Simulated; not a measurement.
Records of electronic-structure calculations.

```xyz
4
Lattice="4.984 0.000 0.000 0.000 4.984 0.000 0.000 0.000 4.984" Properties=species:S:1:pos:R:3 pbc="T T T" subject="Which settings matter for the resistivity of SrBi3 (Pm-3m)" method="DFT PBEsol, scalar-relativistic, plane waves, PAW" program="unnamed code" settings_of_one_run="cutoff 420 eV, 4×4×4 k-mesh, Methfessel-Paxton occupations, smearing width 0.2 eV, 8×8×8 scattering mesh, electron occupations off, 2×2×2 q-mesh" cost="16 runs, 9.3 min in all on 8 threads of Arm Neoverse V2, shared host (the runs of this entry)" notes="The resistivity is not converged: the component that moves most changes by 24 % between the two finest meshes at 300 K. No spin–orbit coupling, which matters for Bi. In the run quoted no mode is imaginary at the wavevectors of the 2×2×2 mesh; another run of the session found or stopped at an imaginary mode. Only scattering by harmonic phonons counts; impurities, grain boundaries and thermal expansion are left out. A faulty input that stopped at an imaginary mode ran on the coarsest meshes, which can give such a mode by themselves." run="PBEsol, q 2×2×2, k 4×4×4, scattering 8×8×8 (scattering mesh 8×8×8)" coupling_constant_lambda="0.747" log_mean_phonon_energy_omega_log="5.86 meV" states_at_the_fermi_level="0.977 states/eV/spin/cell" resistivity_at_300_k="21.1 μΩ cm" drude_plasma_energy="6.50 eV" resistivity_times_mean_free_path="12.4 × 10⁻¹⁶ Ω m²" hall_coefficient_at_300_k="21 × 10⁻¹¹ m³/C" change_between_its_two_finest_scattering_meshes="λ 1 %, resistivity at 300 K 24 %" time_of_that_run="49 s"
Sr    0.000    0.000    0.000
Bi    2.492    2.492    0.000
Bi    2.492    0.000    2.492
Bi    0.000    2.492    2.492
```

[Logs are printed without paths, hosts, clocks, repeated set-up lines and the standing remarks that a program may print on its own settings, such as how far it seeks lower states.]

[Hosts, paths, dates, database ids (printed as entryN), source tags and the programs' standing remarks are cut or masked in the printed files.]
